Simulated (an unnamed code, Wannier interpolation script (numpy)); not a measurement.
# MgPd: Hall response under strain

Aim: follow the Hall conductivities of MgPd as the cell is strained.

Calculated with the unnamed code; PBE, plane waves, spinors with spin–orbit coupling; Wannier interpolation.

**1. The starting structure**

It takes space group Pm-3m (No. 221, cubic). The conventional cell has a = 3.160 Å, b = 3.160 Å, c = 3.160 Å, α = 90.00°, β = 90.00°, γ = 90.00°. Nearest to Mg lie 8 Pd at 2.74 Å. Pd has 8 Mg at 2.74 Å nearest. Farther neighbours are not listed.

The cell is taken from the Crystallography Open Database. 

**2. The state with spin–orbit coupling, the unnamed code**

Without spin–orbit coupling the spin Hall conductivity of a non-magnetic crystal vanishes, so the run uses two-component states. It also sets the energy scale for the windows of the Wannier step. A path through the zone is solved too, as a test for the model.

Contents of input.yaml:

```yaml
crystal:
  lattice:
    - [3.16, 0.0, 0.0]
    - [0.0, 3.16, 0.0]
    - [0.0, 0.0, 3.16]
  atoms:
    - { symbol: Mg, position: [0.0, 0.0, 0.0] }
    - { symbol: Pd, position: [0.5, 0.5, 0.5] }
kpoints:
  mp_grid: { grid: [7, 7, 7] }
  band_path:
    path:
      - [0.0, 0.0, 0.0]
      - [0.0, 0.5, 0.0]
      - [0.5, 0.5, 0.0]
      - [0.0, 0.0, 0.0]
      - [0.5, 0.5, 0.5]
      - [0.0, 0.5, 0.0]
    npoints: 15
scf:
  occupations: { method: fermi_dirac, width: 0.05 }
  n_extra_bands: 16
  max_iter: 120
hamiltonian:
  xc: pbe
magnetization:
  noncollinear: true
  spin_orbit: true
output:
  write_bands: true
  eigenvalues: true
checkpoint:
  write: ck
```

Launch:

```console
$ dft run input.yaml --threads 4 --pin off --max-ram 9216MiB --backend cpu --events-out ev --progress --plain --runs-dir out
```

Numbers of over 12 decimals in the logs are rounded to 6 here.

The log of the run:

```text
scf.n_extra_bands = 16 over 28 filled bands (N_el = 28.0): the run solves 44 bands
Engine: dft, x86_64-unknown-linux-gnu
Pseudopotentials: kind: paw_fr
Pseudopotential: Mg, paw_fr, valence charge 10, recommended cutoff 420 eV (normal), Mg.paw#standard-fr
Pseudopotential: Pd, paw_fr, valence charge 18, recommended cutoff 420 eV (normal), Pd.paw#standard-fr
Functional definition: PBE
[...]
k-point 0: bands = [... 24 lower, 11.5527, 11.5527, 11.8318, 11.8318, 20.5159, 20.5159, 20.8488, 20.8488, ... 12 higher]
  k-point 1: bands = [... 24 lower, 11.4849, 11.4849, 11.7570, 11.7570, 18.5723, 18.5723, 21.0828, 21.0828, ... 12 higher]
  k-point 2: bands = [... 24 lower, 11.2155, 11.2155, 11.7390, 11.7390, 15.7500, 15.7500, 22.2473, 22.2473, ... 12 higher]
  k-point 19: bands = [... 24 lower, 12.1811, 12.1811, 15.5380, 15.5380, 17.1250, 17.1250, 17.3465, 17.3465, ... 12 higher]
[key lines of the parts left out:]
SCF converged after 9 iterations
Magnetization: |M| = 0.0000 μB,  M = (+0.0000, +0.0000, +0.0000) μB
Free energy (F): -8900.189679 eV
Fermi energy:    13.927928 eV
```

The job ended after 4.2 s (4 threads of Intel Xeon Platinum 8488C (Sapphire Rapids), shared host; peak memory 0.47 GiB).

This step gave:

- Fermi energy: 13.93 eV

The run, held to time reversal, converged; its Fermi energy lies at 13.93 eV on this program's zero.

**3. The Wannier set**

The dense sums are done on a tight-binding model made from this coarse mesh. The frozen window covers the Fermi energy, where the model has to be best; the outer window reaches high to give the trial orbitals states to project on.

Trial orbitals: Mg 3s, Mg 3p, Pd 5s, Pd 5p and Pd 4d (26 spinor functions). The windows are counted from the Fermi energy of the run before: outer to 39.5 eV above it, frozen to 3.0 eV.

input.yaml, the sections that differ from step 2:

```yaml
kpoints:
  mp_grid: { grid: [7, 7, 7] }
checkpoint:
  read: ck
output:
  wannier:
    kmesh: [4, 4, 4]
    projections:
      - { species: Mg, l: s, shell: 3 }
      - { species: Mg, l: p, shell: 3 }
      - { species: Pd, l: s, shell: 5 }
      - { species: Pd, l: p, shell: 5 }
      - { species: Pd, l: d, shell: 4 }
    seedname: w
    disentanglement: { window: [5.92, 53.48], frozen_window: [5.92, 16.93] }
# crystal, scf, hamiltonian, magnetization: as in step 2
```

The log of the run:

```text
Mg: the file doesn't list 3p, so it is added from the neutral free atom; the dataset's partial waves leave at most 1.8e-2 of an orbital's norm unspanned inside its sphere
Pd: the file doesn't list 5s, so it is added from the neutral free atom; the dataset's partial waves leave at most 7.1e-5 of an orbital's norm unspanned inside its sphere
[...]
k-point 0: bands = [... 24 lower, 11.5529, 11.5529, 11.8319, 11.8319, 20.5159, 20.5159, 20.8488, 20.8488, ... 12 higher]
  k-point 1: bands = [... 24 lower, 11.4850, 11.4850, 11.7572, 11.7572, 18.5723, 18.5723, 21.0828, 21.0828, ... 12 higher]
  k-point 2: bands = [... 24 lower, 11.2156, 11.2156, 11.7391, 11.7391, 15.7500, 15.7500, 22.2473, 22.2473, ... 12 higher]
  k-point 19: bands = [... 24 lower, 12.1812, 12.1812, 15.5380, 15.5380, 17.1250, 17.1250, 17.3465, 17.3465, ... 12 higher]
[key lines of the parts left out:]
SCF converged after 3 iterations
Magnetization: |M| = 0.0000 μB,  M = (+0.0000, +0.0000, +0.0000) μB
Free energy (F): -8900.189679 eV
Fermi energy:    13.927994 eV
```

It took 6.6 s on 4 threads; peak memory 0.56 GiB.

The run warns that some states missed the solver's threshold; the test on the path below shows whether that reached the model.

The run wrote the overlaps, projections and energies for the next step.

**4. Berry-phase sums**

The spin Berry curvature peaks sharply where spin–orbit coupling splits states near the Fermi energy, so the sum is repeated on finer meshes, and a temperature smooths the occupation step.

A script picks the subspace from the projections, lowers the spread by a short descent, and takes spin and orbital operators from the orthonormalised projections. Pairs of states closer than 0.02 eV are damped in the spin and orbital sums (the key broadening serves the optics alone). Meshes are rounded to multiples of the Wannier mesh, and the results are averaged over the point group, which imposes its zeros and equalities. The tops of the windows are set anew from the energies on the Wannier mesh. 

Contents of berry.in:

```
seed = w
model = projections
fermi_energy = 13.92793
temperature = 300
threads = 4
electrons = 12
meshes = 32 32 32  68 68 68  100 100 100
reduce_mesh = true
outer_window = 5.92 52.30
frozen_window = 5.92 16.93
subspace_iterations = 15
spread_steps = 150
start = atomic
broadening = 0.1
bands_file = bands.tsv
path = 0 0 0  0 0.5 0  0.5 0.5 0  0 0 0  0.5 0.5 0.5  0 0.5 0
check_window = 1.5
```

Launch:

```console
$ python berry.py berry.in
```

The log of the run:

```text
Wannier interpolation of Berry-phase quantities

 bands 84, functions 26, k-points 64 (4 4 4), neighbours 6
 states in the outer window: 54 to 66; frozen: 12 to 16
 subspace: Omega_I = 21.0161 A^2 after 15 iterations; least singular value of the projections 5.69e-02; spread descent 41 steps; share on the trial orbitals 0.9815
 total spread 34.2937 A^2
   n      centre (A)                     spread (A^2)
   1    0.0000    0.0000    0.0000     1.4564
   2    0.0000    0.0000    0.0000     1.4564
   3    0.0000    0.0000    0.0000     1.5977
   4    0.0000    0.0000    0.0000     1.5977
   5    0.0000    0.0000    0.0000     1.5979
   6    0.0000    0.0000    0.0000     1.5979
[...]
sums are averaged over 96 operations of the point group (48 with time reversal)
 Fermi level of the model for 12 electrons at 300 K: 13.7105 eV (-217 meV from the typed one)

 bands on the path within 1.5 eV of the Fermi level: miss against the run's own, r.m.s. 94.3 meV, largest 419 meV (266 levels)
 model ready after 6 s

 anomalous Hall conductivity at the Fermi level (S/cm)
   mesh            T = 0: yz          zx          xy    |  T: yz          zx          xy       seconds   points summed
   32   32   32          0.0         0.0         0.0  |         0.0         0.0         0.0      10.9     32768
   68   68   68          0.0         0.0         0.0  |         0.0         0.0         0.0       3.6     10560
  100  100  100          0.0         0.0         0.0  |         0.0         0.0         0.0       9.9     29120
 mesh 32 32 32: spin Hall z:xy x:yz y:zx     108.6     108.6     108.6; orbital     446.0     446.0     446.0; Nernst   0.000   0.000   0.000
 mesh 68 68 68: spin Hall z:xy x:yz y:zx     158.5     158.5     158.5; orbital     714.5     714.5     714.5; Nernst   0.000   0.000   0.000
 mesh 100 100 100: spin Hall z:xy x:yz y:zx     139.8     139.8     139.8; orbital     540.6     540.6     540.6; Nernst   0.000   0.000   0.000
 largest part removed by the averaging on the shifted mesh 32 32 32 (noise of model and mesh): ahc 0, shc 8, ohc 471

 at the Fermi level, T = 300 K: states below 12.000, density of states 0.825 /eV a cell
[...]
plasma energies xx yy zz (eV):    7.465    7.465    7.465
[...]
spin Hall conductivity ((hbar/e) S/cm); rows current, columns field
   x         0.0        0.0        0.0
             0.0        0.0      139.8
             0.0     -139.8        0.0
   y         0.0        0.0     -139.8
             0.0        0.0        0.0
           139.8        0.0        0.0
   z         0.0      139.8        0.0
          -139.8        0.0        0.0
             0.0        0.0        0.0
 orbital (atom-centred) Hall conductivity ((hbar/e) S/cm); rows current, columns field
   x         0.0        0.0        0.0
             0.0        0.0      540.6
             0.0     -540.6        0.0
   y         0.0        0.0     -540.6
             0.0        0.0        0.0
           540.6        0.0        0.0
   z         0.0      540.6        0.0
          -540.6        0.0        0.0
             0.0        0.0        0.0
[...]
done after 30 s
```

Wall time 31 s (4 threads); peak memory 0.26 GiB; 1.7 min of CPU time.

The model misses the run's bands near the Fermi energy by more than 50 meV r.m.s. or 400 meV, so its sums are not taken as properties.

Numbers from this step:

```
least singular value of the projections            : 0.05687
miss along the path near the Fermi energy, r.m.s.  : 0.09429 eV
miss along the path near the Fermi energy, largest : 0.4191 eV
```

**5. The state with spin–orbit coupling, the unnamed code**

The cell is changed (volume strain -0.030, counted from the unstrained cell), and the chain is run anew.

The cell differs from the one that the last finished run ended in (a 3.160 → 3.128 Å, b 3.160 → 3.128 Å, c 3.160 → 3.128 Å).

input.yaml, the sections that differ from step 3:

```yaml
crystal:
  lattice:
    - [3.12807863, 0.0, 0.0]
    - [0.0, 3.12807863, 0.0]
    - [0.0, 0.0, 3.12807863]
  atoms:
    - { symbol: Mg, position: [0.0, 0.0, 0.0] }
    - { symbol: Pd, position: [0.5, 0.5, 0.5] }
kpoints:
  mp_grid: { grid: [7, 7, 7] }
  band_path:
    path:
      - [0.0, 0.0, 0.0]
      - [0.0, 0.5, 0.0]
      - [0.5, 0.5, 0.0]
      - [0.0, 0.0, 0.0]
      - [0.5, 0.5, 0.5]
      - [0.0, 0.5, 0.0]
    npoints: 15
output:
  write_bands: true
  eigenvalues: true
checkpoint:
  write: ck
# scf, hamiltonian, magnetization: as in step 3
```

Launch:

```console
$ dft run input.yaml --threads 4 --pin off --max-ram 9216MiB --backend cpu --events-out ev --progress --plain --runs-dir out
```

The log of the run:

```text
[...]
Crystal: 2 atoms, lattice volume = 30.608 Å³
Basis set: ecut = 420 eV, 619 PW (Γ)
Bands: 44, of which v1, the nominal top of the filled ones, is band 28 counted from 1 (27 counted from 0)
Symmetry: 48 space group operations + 48 with time reversal
[...]
k-points: 20 of 343
Projection manifold: j_resolved (fully-relativistic pseudo-atomic orbitals)
[...]
k-point 0: bands = [... 24 lower, 12.0353, 12.0353, 12.3166, 12.3166, 21.1906, 21.1906, 21.5340, 21.5340, ... 12 higher]
  k-point 1: bands = [... 24 lower, 11.9627, 11.9627, 12.2396, 12.2396, 19.2264, 19.2264, 21.7719, 21.7719, ... 12 higher]
  k-point 2: bands = [... 24 lower, 11.6768, 11.6768, 12.2245, 12.2245, 16.3634, 16.3634, 22.9552, 22.9552, ... 12 higher]
  k-point 19: bands = [... 24 lower, 12.6875, 12.6875, 16.0966, 16.0966, 17.7036, 17.7036, 17.9338, 17.9338, ... 12 higher]
[key lines of the parts left out:]
SCF converged after 9 iterations
Magnetization: |M| = 0.0000 μB,  M = (+0.0000, +0.0000, +0.0000) μB
Free energy (F): -8900.164118 eV
Fermi energy:    14.494595 eV
```

It took 3.1 s on 4 threads; peak memory 0.43 GiB; 11 s of CPU time.

This step gave:

- Fermi energy: 14.49 eV

The run, held to time reversal, converged; its Fermi energy lies at 14.49 eV on this program's zero.

**6. Overlaps and projections**

The Wannier step is made anew for this run.

Trial orbitals: Mg 3s, Mg 3p, Pd 5s, Pd 5p and Pd 4d (26 spinor functions). The windows are counted from the Fermi energy of the run before: outer to 40.4 eV above it, frozen to 3.0 eV.

input.yaml, the sections that differ from step 5:

```yaml
kpoints:
  mp_grid: { grid: [7, 7, 7] }
checkpoint:
  read: ck
output:
  wannier:
    kmesh: [5, 5, 5]
    projections:
      - { species: Mg, l: s, shell: 3 }
      - { species: Mg, l: p, shell: 3 }
      - { species: Pd, l: s, shell: 5 }
      - { species: Pd, l: p, shell: 5 }
      - { species: Pd, l: d, shell: 4 }
    seedname: w
    disentanglement: { window: [6.29, 54.86], frozen_window: [6.29, 17.49] }
# crystal, scf, hamiltonian, magnetization: as in step 5
```

The log of the run:

```text
[...]
Crystal: 2 atoms, lattice volume = 30.608 Å³
Basis set: ecut = 420 eV, 619 PW (Γ)
Bands: 44, of which v1, the nominal top of the filled ones, is band 28 counted from 1 (27 counted from 0)
Symmetry: 48 space group operations + 48 with time reversal
[...]
k-points: 20 of 343
Projection manifold: j_resolved (fully-relativistic pseudo-atomic orbitals)
[...]
k-point 0: bands = [... 24 lower, 12.0354, 12.0354, 12.3167, 12.3167, 21.1906, 21.1906, 21.5340, 21.5340, ... 12 higher]
  k-point 1: bands = [... 24 lower, 11.9629, 11.9629, 12.2397, 12.2397, 19.2264, 19.2264, 21.7719, 21.7719, ... 12 higher]
  k-point 2: bands = [... 24 lower, 11.6769, 11.6769, 12.2246, 12.2246, 16.3634, 16.3634, 22.9552, 22.9552, ... 12 higher]
  k-point 19: bands = [... 24 lower, 12.6876, 12.6876, 16.0966, 16.0966, 17.7036, 17.7036, 17.9339, 17.9339, ... 12 higher]
[key lines of the parts left out:]
SCF converged after 3 iterations
Magnetization: |M| = 0.0000 μB,  M = (+0.0000, +0.0000, +0.0000) μB
Free energy (F): -8900.164118 eV
Fermi energy:    14.494666 eV
```

It took 8.7 s on 4 threads; peak memory 0.75 GiB.

The run warns that some states missed the solver's threshold; the test on the path below shows whether that reached the model.

The run wrote the overlaps, projections and energies for the next step.

**7. Berry-phase sums**

The script again builds its own model from the overlaps and sums it.

Contents of berry.in:

```
seed = w
model = projections
fermi_energy = 14.49460
temperature = 300
threads = 4
electrons = 12
meshes = 30 30 30  65 65 65  100 100 100
reduce_mesh = true
outer_window = 6.29 54.15
frozen_window = 6.29 17.49
subspace_iterations = 15
spread_steps = 150
start = atomic
broadening = 0.2
bands_file = bands.tsv
path = 0 0 0  0 0.5 0  0.5 0.5 0  0 0 0  0.5 0.5 0.5  0 0.5 0
check_window = 1.5
```

Launch:

```console
$ python berry.py berry.in
```

The log of the run:

```text
Wannier interpolation of Berry-phase quantities

 bands 82, functions 26, k-points 125 (5 5 5), neighbours 6
 states in the outer window: 56 to 62; frozen: 12 to 14
 subspace: Omega_I = 21.0707 A^2 after 15 iterations; least singular value of the projections 4.75e-02; spread descent 47 steps; share on the trial orbitals 0.9828
 total spread 34.6230 A^2
   n      centre (A)                     spread (A^2)
   1    0.0000    0.0000    0.0000     1.5041
   2    0.0000    0.0000    0.0000     1.5041
   3    0.0000    0.0000    0.0000     1.6183
   4    0.0000    0.0000    0.0000     1.6183
   5    0.0000    0.0000    0.0000     1.6184
   6    0.0000    0.0000    0.0000     1.6184
[...]
sums are averaged over 96 operations of the point group (48 with time reversal)
 Fermi level of the model for 12 electrons at 300 K: 14.2646 eV (-230 meV from the typed one)

 bands on the path within 1.5 eV of the Fermi level: miss against the run's own, r.m.s. 48.1 meV, largest 123 meV (260 levels)
 model ready after 10 s

 anomalous Hall conductivity at the Fermi level (S/cm)
   mesh            T = 0: yz          zx          xy    |  T: yz          zx          xy       seconds   points summed
   30   30   30          0.0         0.0         0.0  |         0.0         0.0         0.0       9.9     27000
   65   65   65          0.0         0.0         0.0  |         0.0         0.0         0.0       4.0     10500
  100  100  100          0.0         0.0         0.0  |         0.0         0.0         0.0      13.1     35750
 mesh 30 30 30: spin Hall z:xy x:yz y:zx     239.2     239.2     239.2; orbital    -292.8    -292.8    -292.8; Nernst   0.000   0.000   0.000
 mesh 65 65 65: spin Hall z:xy x:yz y:zx     133.0     133.0     133.0; orbital    -138.5    -138.5    -138.5; Nernst   0.000   0.000   0.000
 mesh 100 100 100: spin Hall z:xy x:yz y:zx     409.9     409.9     409.9; orbital     -70.9     -70.9     -70.9; Nernst   0.000   0.000   0.000
 largest part removed by the averaging on the shifted mesh 30 30 30 (noise of model and mesh): ahc 0, shc 77, ohc 205

 at the Fermi level, T = 300 K: states below 12.000, density of states 0.804 /eV a cell
[...]
plasma energies xx yy zz (eV):    7.572    7.572    7.572
[...]
spin Hall conductivity ((hbar/e) S/cm); rows current, columns field
   x         0.0        0.0        0.0
             0.0        0.0      409.9
             0.0     -409.9        0.0
   y         0.0        0.0     -409.9
             0.0        0.0        0.0
           409.9        0.0        0.0
   z         0.0      409.9        0.0
          -409.9        0.0        0.0
             0.0        0.0        0.0
 orbital (atom-centred) Hall conductivity ((hbar/e) S/cm); rows current, columns field
   x         0.0        0.0        0.0
             0.0        0.0      -70.9
             0.0       70.9        0.0
   y         0.0        0.0       70.9
             0.0        0.0        0.0
           -70.9        0.0        0.0
   z         0.0      -70.9        0.0
            70.9        0.0        0.0
             0.0        0.0        0.0
[...]
done after 37 s
```

Elapsed: 38 s, on 4 threads; peak memory 0.43 GiB.

Counting electrons on the dense mesh moves the Fermi energy by -230 meV from the typed one; the mesh and smearing of the self-consistent run and the miss of the model all enter. All sums of the script use the moved value.

The model follows the run's bands within 1.5 eV of the Fermi energy to 48 meV r.m.s. and 123 meV at worst, inside the 50 and 400 meV that were set as limits.

On the meshes from coarse to fine the spin Hall component z:xy at 300 K reads 239, 133 and 410 (hbar/e) S/cm. The last step changes it by about 68 %, so the sum is not converged.

**8. SCF on spinors, the unnamed code**

The cell is changed (volume strain -0.060, counted from the unstrained cell), and the chain is run anew.

The cell differs from the one that the last finished run ended in (a 3.128 → 3.095 Å, b 3.128 → 3.095 Å, c 3.128 → 3.095 Å).

input.yaml, the sections that differ from step 6:

```yaml
crystal:
  lattice:
    - [3.0954921, 0.0, 0.0]
    - [0.0, 3.0954921, 0.0]
    - [0.0, 0.0, 3.0954921]
  atoms:
    - { symbol: Mg, position: [0.0, 0.0, 0.0] }
    - { symbol: Pd, position: [0.5, 0.5, 0.5] }
kpoints:
  mp_grid: { grid: [7, 7, 7] }
  band_path:
    path:
      - [0.0, 0.0, 0.0]
      - [0.0, 0.5, 0.0]
      - [0.5, 0.5, 0.0]
      - [0.0, 0.0, 0.0]
      - [0.5, 0.5, 0.5]
      - [0.0, 0.5, 0.0]
    npoints: 15
output:
  write_bands: true
  eigenvalues: true
checkpoint:
  write: ck
# scf, hamiltonian, magnetization: as in step 6
```

Launch:

```console
$ dft run input.yaml --threads 4 --pin off --max-ram 9216MiB --backend cpu --events-out ev --progress --plain --runs-dir out
```

The log of the run:

```text
[...]
Crystal: 2 atoms, lattice volume = 29.661 Å³
Basis set: ecut = 420 eV, 587 PW (Γ)
Bands: 44, of which v1, the nominal top of the filled ones, is band 28 counted from 1 (27 counted from 0)
Symmetry: 48 space group operations + 48 with time reversal
[...]
k-points: 20 of 343
Projection manifold: j_resolved (fully-relativistic pseudo-atomic orbitals)
[...]
k-point 0: bands = [... 24 lower, 12.5488, 12.5488, 12.8323, 12.8323, 21.9076, 21.9076, 22.2621, 22.2621, ... 12 higher]
  k-point 1: bands = [... 24 lower, 12.4711, 12.4711, 12.7531, 12.7531, 19.9219, 19.9219, 22.5035, 22.5035, ... 12 higher]
  k-point 2: bands = [... 24 lower, 12.1674, 12.1674, 12.7413, 12.7413, 17.0168, 17.0168, 23.7059, 23.7059, ... 12 higher]
  k-point 19: bands = [... 24 lower, 13.2265, 13.2265, 16.6908, 16.6908, 18.3198, 18.3198, 18.5593, 18.5593, ... 12 higher]
[key lines of the parts left out:]
SCF converged after 9 iterations
Magnetization: |M| = 0.0000 μB,  M = (+0.0000, +0.0000, +0.0000) μB
Free energy (F): -8900.116703 eV
Fermi energy:    15.097165 eV
```

Elapsed: 2.8 s, on 4 threads; peak memory 0.43 GiB.

Read from the output:

```
Fermi energy : 15.10 eV
```

The run, held to time reversal, converged; its Fermi energy lies at 15.10 eV on this program's zero.

[end of part 1 of 2]

[Logs and program files are shortened in this print: banners, set-up blocks, solver, clock and traceback lines can be left out without a mark of their own.]

[Logs are printed without paths, hosts, clocks, repeated set-up lines and the standing remarks that a program may print on its own settings, such as how far it seeks lower states.]

[Hosts, paths, dates, database ids (printed as entryN), source tags and the programs' standing remarks are cut or masked in the printed files.]

[Where a cell is said to come from a database of computed structures, the database is the Materials Project.]

[Lattice constants of own cells that a recipe calls measured were typed without a cited source.]
